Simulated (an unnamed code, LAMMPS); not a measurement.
# Ionic liquid MMIM+ dicyanamide with Li salt at 350 K (69 atoms): cost and accuracy of settings

One fixed geometry of ionic liquid MMIM+ dicyanamide with Li salt at 350 K (69 atoms) is solved on a ladder of settings. A setting counts as converged where the r.m.s. difference of forces stays under 1 % of the r.m.s. force.

Method: Kohn-Sham DFT, PBE+D4, PAW (set soft_2), plane waves, in the unnamed code.

## Step 1: The starting structure

The cell holds 69 atoms: 23 C, 18 N, 27 H and 1 Li. Its edges and angles: a = 9.214 Å, b = 9.214 Å, c = 9.214 Å, α = 90.0°, β = 90.0°, γ = 90.0°. 3 MMIM+, 4 dicyanamide, 1 Li+ placed at random, at 1.19 g/cm³; overlaps pushed apart, then 10 ps at 700 K with Joung-Cheatham ions (J. Phys. Chem. B 112, 9020 (2008)); MMFF94 bonds, angles, torsions, charges and radii (Halgren, J. Comput. Chem. 17, 490 (1996)) in harmonic and 12-6 forms; charges of ions scaled by 0.8. Snapshot after 30 ps at 350 K and fixed volume.

Structure file:

```cif
data_structure
_symmetry_space_group_name_H-M 'P 1'
_symmetry_Int_Tables_number 1
_cell_length_a 9.2143
_cell_length_b 9.2143
_cell_length_c 9.2143
_cell_angle_alpha 90.000
_cell_angle_beta 90.000
_cell_angle_gamma 90.000
_cell_volume 782.34
loop_
_atom_site_label
_atom_site_type_symbol
_atom_site_fract_x
_atom_site_fract_y
_atom_site_fract_z
_atom_site_occupancy
C1 C 0.61026 0.35510 0.90550 1
N2 N 0.48865 0.26434 0.94600 1
C3 C 0.40871 0.27098 0.07685 1
C4 C 0.32613 0.15042 0.09102 1
N5 N 0.36071 0.06582 0.96374 1
C6 C 0.29376 0.92566 0.91972 1
C7 C 0.44831 0.14614 0.87860 1
H8 H 0.59935 0.44884 0.96769 1
H9 H 0.71329 0.29104 0.93017 1
H10 H 0.60518 0.38942 0.79475 1
H11 H 0.42984 0.35646 0.15882 1
H12 H 0.25668 0.11540 0.17644 1
H13 H 0.34375 0.84348 0.98803 1
H14 H 0.17654 0.92491 0.95513 1
H15 H 0.29702 0.89952 0.81032 1
H16 H 0.48875 0.11865 0.77237 1
C17 C 0.35573 0.64186 0.31328 1
N18 N 0.43919 0.77574 0.30496 1
C19 C 0.52140 0.80922 0.18340 1
C20 C 0.60196 0.93203 0.22565 1
N21 N 0.55362 0.96973 0.36345 1
C22 C 0.59094 0.09232 0.45742 1
C23 C 0.44640 0.88192 0.40882 1
H24 H 0.23571 0.67049 0.30922 1
H25 H 0.39776 0.56407 0.23635 1
H26 H 0.36776 0.59771 0.41907 1
H27 H 0.53133 0.72388 0.09257 1
H28 H 0.68670 0.00312 0.18044 1
H29 H 0.70165 0.08558 0.49718 1
H30 H 0.55993 0.19979 0.41415 1
H31 H 0.51682 0.07196 0.54923 1
H32 H 0.37663 0.89068 0.50103 1
C33 C 0.95946 0.30419 0.19761 1
N34 N 0.95921 0.14599 0.21301 1
C35 C 0.96680 0.05220 0.09966 1
C36 C 0.96551 0.92055 0.16547 1
N37 N 0.97628 0.94191 0.31894 1
C38 C 0.97005 0.82127 0.42115 1
C39 C 0.96499 0.08629 0.34594 1
H40 H 0.06654 0.33540 0.16317 1
H41 H 0.88458 0.33284 0.10377 1
H42 H 0.93471 0.35961 0.29821 1
H43 H 0.94332 0.10607 0.99492 1
H44 H 0.94306 0.81641 0.12742 1
H45 H 0.99660 0.71483 0.37462 1
H46 H 0.04731 0.84351 0.50763 1
H47 H 0.85942 0.82318 0.46596 1
H48 H 0.95497 0.14107 0.44976 1
N49 N 0.23334 0.59479 0.00724 1
C50 C 0.26674 0.57547 0.88772 1
N51 N 0.33012 0.55070 0.74382 1
C52 C 0.20298 0.52580 0.64306 1
N53 N 0.09428 0.52449 0.57792 1
N54 N 0.73291 0.54248 0.23172 1
C55 C 0.68521 0.52514 0.34809 1
N56 N 0.62799 0.49231 0.48797 1
C57 C 0.73702 0.41468 0.57044 1
N58 N 0.82197 0.33769 0.62109 1
N59 N 0.53385 0.85633 0.71671 1
C60 C 0.65646 0.84508 0.75393 1
N61 N 0.80307 0.85709 0.80626 1
C62 C 0.84765 0.71848 0.86434 1
N63 N 0.88048 0.60083 0.90748 1
N64 N 0.08111 0.27281 0.81523 1
C65 C 0.13853 0.19940 0.73021 1
N66 N 0.20945 0.10384 0.62410 1
C67 C 0.24864 0.18140 0.50151 1
N68 N 0.27591 0.25088 0.39872 1
Li69 Li 0.96797 0.44811 0.75802 1
```

What the set-up can't give: The network of contacts between molecules at the start is that of the classical potential that made the cell, and needn't be the one that DFT or experiment would give. The density was typed from a rule of thumb and may lie off the real one at this temperature. The Brillouin zone is sampled at Γ only, in a cell whose shortest periodic width is 9 Å.

## Step 2: The classical run that made the cell

A classical potential makes the cell.

This step: classical MD, Joung-Cheatham ions (J. Phys. Chem. B 112, 9020 (2008)); MMFF94 bonds, angles, torsions, charges and radii (Halgren, J. Comput. Chem. 17, 490 (1996)) in harmonic and 12-6 forms; charges of ions scaled by 0.8 (LAMMPS 22 Jul 2025 - Update 4).

Contents of in.lmp:

```
# ionic liquid MMIM+ dicyanamide with Li salt
units real
atom_style full
boundary p p p
bond_style harmonic
angle_style harmonic
dihedral_style opls
improper_style harmonic
special_bonds lj 0 0 0.5 coul 0 0 0.75
read_data data.lmp
neigh_modify delay 0 every 1 check yes one 4000
comm_modify cutoff 12.0
timestep 0.5
thermo_style custom step time temp pe press density
thermo_modify norm yes
# push overlapping molecules apart
pair_style soft 2.6
pair_coeff * * 0.0
variable a equal ramp(1,60)
fix ad all adapt 1 pair soft a * * v_a
velocity all create 700 380016 mom yes dist gaussian
fix lim all nve/limit 0.03
fix lan all langevin 700 700 50 380017 zero yes
thermo 1000
run 3000 post no
unfix ad
pair_style lj/cut/coul/long 8.3
pair_modify mix arithmetic tail yes
pair_coeff 1 1 0.0678 3.3680   # C
pair_coeff 2 2 0.0721 3.1460   # N
pair_coeff 3 3 0.0678 3.5860   # C
pair_coeff 4 4 0.0678 3.3270   # C
pair_coeff 5 5 0.0216 2.5400   # H
pair_coeff 6 6 0.0721 3.3270   # N
# [... 21 lines left out ...]
compute msd all msd com yes
thermo 7500
fix md all nvt temp 350 350 100
run 30000 post no
print "== T350: mean square displacement over the hold $(c_msd[4]:%.2f) A^2"
unfix md
uncompute msd
write_dump all custom T350.dump id type xs ys zs modify sort id
```

Launch:

```bash
> lmp -in in.lmp -log none -nocite
```

Numbers of over 12 decimals in the logs are rounded to 6 here.

The program printed:

```text
LAMMPS (22 Jul 2025 - Update 4)
Reading data file ...
  orthogonal box = (0 0 0) to (9.21435 9.21435 9.21435)
  69 atoms
  orthogonal box = (0 0 0) to (9.21435 9.21435 9.21435)
  64 bonds
  93 angles
  60 dihedrals
  15 impropers
WARNING: Bond/angle/dihedral extent > half of periodic box length
   Step          Time           Temp          PotEng         Press         Density
         0   0              700            0.28896402     4304.117       1.1940005
      1000   500            701.46518      1.7045443      22255.373      1.1940005
      2000   1000           619.72697      1.7214362      8484.5089      1.1940005
[... 45 lines left out ...]
WARNING: Bond/angle/dihedral extent > half of periodic box length
   Step          Time           Temp          PotEng         Press         Density
[... 2 lines left out ...]
     30000   29000          355.36941     -2.845347       19353.944      1.1940005
     37500   36500          354.49957     -3.2568143      2632.3099      1.1940005
     45000   44000          384.5607      -3.1942383      16278.276      1.1940005
     47000   46000          355.9633      -3.2061542     -4616.2372      1.1940005
WARNING: Bond/angle/dihedral extent > half of periodic box length
== T350: mean square displacement over the hold 5.38 A^2
```

Hardware: 1 thread of Intel Xeon at 2.80GHz (Skylake/Cascade Lake), shared host.

The input also reads data.lmp (atoms, bonds and types; not printed here).

## Step 3: Plane-wave single point

This run is the reference for what follows, at a cutoff of 420 eV.

Contents of input.yaml:

```yaml
crystal:
  lattice:
    - [9.21435, 0.0, 0.0]
    - [0.0, 9.21435, 0.0]
    - [0.0, 0.0, 9.21435]
  atoms:
    - { symbol: C, position: [0.61026, 0.3551, 0.9055] }
    - { symbol: "N", position: [0.48865, 0.26434, 0.946] }
    - { symbol: C, position: [0.40871, 0.27098, 0.07685] }
    - { symbol: C, position: [0.32613, 0.15042, 0.09102] }
    [... 59 atom lines left out ...]
    - { symbol: "N", position: [0.08111, 0.27281, 0.81523] }
    - { symbol: C, position: [0.13853, 0.1994, 0.73021] }
    - { symbol: "N", position: [0.20945, 0.10384, 0.6241] }
    - { symbol: C, position: [0.24864, 0.1814, 0.50151] }
    - { symbol: "N", position: [0.27591, 0.25088, 0.39872] }
    - { symbol: Li, position: [0.96797, 0.44811, 0.75802] }
kpoints:
  mp_grid: { grid: [1, 1, 1] }
hamiltonian:
  xc: pbe
  dispersion: d4
scf:
  occupations: { method: fixed }
output:
  forces: true
  stress: true
  populations: intrinsic
  dos:
    method: { smearing: { sigma: 0.08 } }
    de: 0.1
    projected: { site_lists: { C: [C], H: [H], Li: [Li], "N": ["N"] } }
  eigenvalues: true
  write_density: true
  write_potential: true
  volumetric_format: npy
  elf: true
```

Launch:

```bash
> dft run input.yaml --threads 4 --pin off --max-ram 8192MiB --backend cpu --events-out ev --progress --plain --runs-dir out
```

The program printed:

```text
Engine: dft, aarch64-unknown-linux-gnu
Pseudopotentials: kind: paw
Pseudopotential: C, paw, valence charge 4, recommended cutoff 420 eV (normal), C.paw
Pseudopotential: N, paw, valence charge 5, recommended cutoff 420 eV (normal), N.paw
Pseudopotential: H, paw, valence charge 1, recommended cutoff 420 eV (normal), H.paw
Pseudopotential: Li, paw, valence charge 3, recommended cutoff 420 eV (normal), Li.paw
[... 5 lines on functional and potentials left out ...]
Crystal: 69 atoms, lattice volume = 782.337 Å³
Basis set: ecut = 420 eV, 15419 PW (Γ), exchange–correlation on 128×128×128 points (8 copies of the dense FFT grid, shifted against one another)
Bands: 175, of which v1, the nominal top of the filled ones, is band 106 counted from 1 (105 counted from 0)
Symmetry: 1 space group operations
Space group: P1 (ITA 1), of the structure as read, at distance tolerance 9.2e-5 Å
k-points: 1
[... 9 lines on functional and potentials left out ...]
Initial density: superposition of atomic densities (neutral atoms: chi_scale 0, normalization atom), corrected by the library's trained network
Initial wavefunctions: pseudopotential atomic-orbital guess
Functional: x = pbe(κ = 0.804, μ = 0.219515), c = pbe(β = 0.066725)
SCF iter   1: F=—  HF=-13312.487112 eV  |F-HF|=—  |Δ(HF+E_count)|=         —  Δρ=6.25e-3  dr2=4.31e-1  ethr=1.77e-3  ⟨swp⟩=5.0  Hψ=619  notcnv=0  defer=67
preconditioner: auto → Resta (q_TF=auto, 2.195 Å⁻¹)  ε∞=2.7  [insulator: Δε(μ)=3.200 eV  Ē_g=14.608 eV  n_scr=146 (ndim 8)  ℏωp=19.0 eV  f_vac=0.170  ε∞_Penn≈2.7]
SCF iter   2: F=—  HF=-13312.436293 eV  |F-HF|=—  |Δ(HF+E_count)|=   5.08e-2  Δρ=3.38e-3  dr2=1.01e-1  ethr=2.03e-4  ⟨swp⟩=2.0  Hψ=229  notcnv=0  defer=67
SCF iter   3: F=—  HF=-13312.430618 eV  |F-HF|=—  |Δ(HF+E_count)|=   5.68e-3  Δρ=1.74e-3  dr2=3.99e-2  ethr=4.75e-5  ⟨swp⟩=2.0  Hψ=210  notcnv=0  defer=67
SCF iter   4: F=—  HF=-13312.426533 eV  |F-HF|=—  |Δ(HF+E_count)|=   4.08e-3  Δρ=7.89e-4  dr2=7.09e-3  ethr=1.88e-5  ⟨swp⟩=2.0  Hψ=207  notcnv=0  defer=67
SCF iter   5: F=—  HF=-13312.425660 eV  |F-HF|=—  |Δ(HF+E_count)|=   8.74e-4  Δρ=3.63e-4  dr2=1.23e-3  ethr=3.34e-6  ⟨swp⟩=2.0  Hψ=301  notcnv=0  defer=67
SCF iter   6: F=—  HF=-13312.425638 eV  |F-HF|=—  |Δ(HF+E_count)|=   2.13e-5  Δρ=1.52e-4  dr2=2.04e-4  ethr=5.80e-7  ⟨swp⟩=2.0  Hψ=210  notcnv=0  defer=66
SCF iter   7: F=—  HF=-13312.425662 eV  |F-HF|=—  |Δ(HF+E_count)|=   2.34e-5  Δρ=6.85e-5  dr2=3.92e-5  ethr=9.64e-8  ⟨swp⟩=2.0  Hψ=210  notcnv=0  defer=63
SCF iter   8: F=—  HF=-13312.426671 eV  |F-HF|=—  |Δ(HF+E_count)|=   1.01e-3  Δρ=2.19e-5  dr2=3.31e-6  ethr=1.85e-8  ⟨swp⟩=2.0  Hψ=210  notcnv=0  defer=62
SCF iter   9: F=—  HF=-13312.426673 eV  |F-HF|=—  |Δ(HF+E_count)|=   2.71e-6  Δρ=9.80e-6  dr2=8.52e-7  ethr=1.56e-9  ⟨swp⟩=2.0  Hψ=210  notcnv=0  defer=62
SCF iter  10: F=—  HF=-13312.426673 eV  |F-HF|=—  |Δ(HF+E_count)|=   2.01e-7  Δρ=5.06e-6  dr2=2.47e-7  ethr=4.02e-10  ⟨swp⟩=2.0  Hψ=212  notcnv=0  defer=62
SCF iter  11: F=-13312.426673 eV  HF=-13312.426673 eV  |F-HF|=5.09e-9  |Δ(HF+E_count)|=   2.01e-8  Δρ=1.54e-6  dr2=2.10e-8  ethr=4.72e-11  ⟨swp⟩=21.0  Hψ=1645  notcnv=0
SCF 1 converged in 11 iterations: F = -13312.426673 eV  dr2 = 2.10e-8
  greatest PAW one-centre occupation: 1.000 electrons in one spin orbital (limit 2), on the Li atom at site 68 (counted from 0), in its partial waves of l = 0
SCF converged after 11 iterations
Free energy (F): -13312.426673 eV
Harris-Foulkes:  -13312.426673 eV  (|F-HF|=5.09e-9)
Internal energy: -13312.426673 eV  (E = F + TS)
E sigma→0 (E₀):  -13312.426673 eV
Fermi energy:    0.788733 eV
--- Per-component energies (eV) ---
  E_band       = -1662.177180
  E_kinetic    = 4766.639154
  E_local      = -13618.243102  (includes V_loc(G=0)·N_el)
  E_nonlocal   = 1477.781314
  E_hartree    = 4627.865561
  E_xc         = -2399.039654
  E_vxc        = -3012.036292  (∫ρ·V_xc dr)
  E_paw        = -4612.017457  (= ΣΔE_a)
  E_vpaw       = -532.016372  (= ΣTr[D̂ρ^β])
  E_aug_tail   = -0.034692  (compensation charges beyond the density's cutoff)
  E_ewald      = -3550.974004
  E_disp       = -4.403793  (pairwise vdW)
  E_smearing   = -0.000000  (= −TS)
  E_closure    = 0.000000  (closes the sum)
  Σ components = -13312.426673   (vs F -13312.426673, Δ=0.00e0)
--- Forces (eV/Å), atoms counted from 1 ---
  atom   1  C      0.75865369    -1.71966275     0.24284317
  atom   2  N     -1.20256298     0.57478788     1.64150890
  atom   3  C      1.24131398     1.18522199     0.63921608
  atom   4  C      1.39097927    -0.95774177    -2.43100177
  atom   5  N     -1.23647792     0.62947024    -0.41533233
  atom   6  C     -1.44770557     0.80889052     3.41913460
  atom   7  C     -0.11381692    -1.53588277    -0.11298781
  atom   8  H      0.39586298     1.59389191     1.25344830
  atom   9  H     -0.90652217     0.98638962    -0.35066936
  atom  10  H     -0.12049436    -0.14935356    -0.80679721
  atom  11  H     -0.26222616    -0.54377494    -0.72476078
  atom  12  H     -0.27970263    -0.22938342     0.35354770
  atom  13  H      0.14678142    -0.29935201    -0.25062943
  atom  14  H      0.89365202     0.25511953    -0.30498777
[...]
atom  68  N      0.37187137    -0.05558933    -0.78299228
  atom  69  Li    -0.18641060     0.03338365     0.04252001
  max |Σ_I F_I| component: 3.29e-5 eV/Å
--- Stress (GPa, compression-positive) ---
       -3.186008       1.073114      -0.146578
        1.073115      -1.428810      -0.132338
       -0.146579      -0.132336      -4.520627
  P = ⅓ Tr σ = -3.0451 GPa (-30.451 kbar)
--- Band table (eV) ---
  k-point 0: bands = ["-43.3022", "-21.7873", "-21.4727", "-21.2501", [... 159 levels ...], "9.6524", "9.7662", "9.8181", "9.8440", "9.9903", "9.9980", "10.0820", "10.1837", "10.2989", "10.3958", "10.4533", "10.5214"]
--- intrinsic populations: 69 sites ---
  site symbol       q [e]
     0      C      4.4093
     1      N      4.9950
     2      C      4.0903
[...]
68     Li      2.2741
  spilling = 0.000000 (of n_electrons = 212.000000)
```

The job ended after 5.7 s (4 threads of Arm Neoverse V2, shared host; peak memory 0.77 GiB; 20 s of CPU time).

The column dr2 measures how far the density is from self-consistency, as an energy; F and HF (Harris–Foulkes) agree once it is small.

The run gave:

```yaml
free_energy: -13312.4267 eV
free_energy_per_atom: -192.9337 eV/atom
scf_cycles: 11
pressure: -3.045 GPa
r_m_s_force_component: 1.436 eV/Å
longest_force: 7.358 eV/Å
fermi_energy: 0.7887 eV
spacing_of_highest_filled_and_lowest_empty_level: 2.603 eV
```

The r.m.s. force component of 1.4 eV/Å and the pressure of -3.0 GPa set the scale for the differences below.

(Part 1 of 3 ends here.)

[Logs are printed without paths, hosts, clocks, repeated set-up lines and the standing remarks that a program may print on its own settings, such as how far it seeks lower states.]

[Hosts, paths, dates, database ids (printed as entryN), source tags and the programs' standing remarks are cut or masked in the printed files.]

[The MMFF94 radii named for the starting cell were scaled by 0.96; in molecules described by MMFF94, hydrogen bound to N, O or S took a small fixed 12-6 site in their place.]
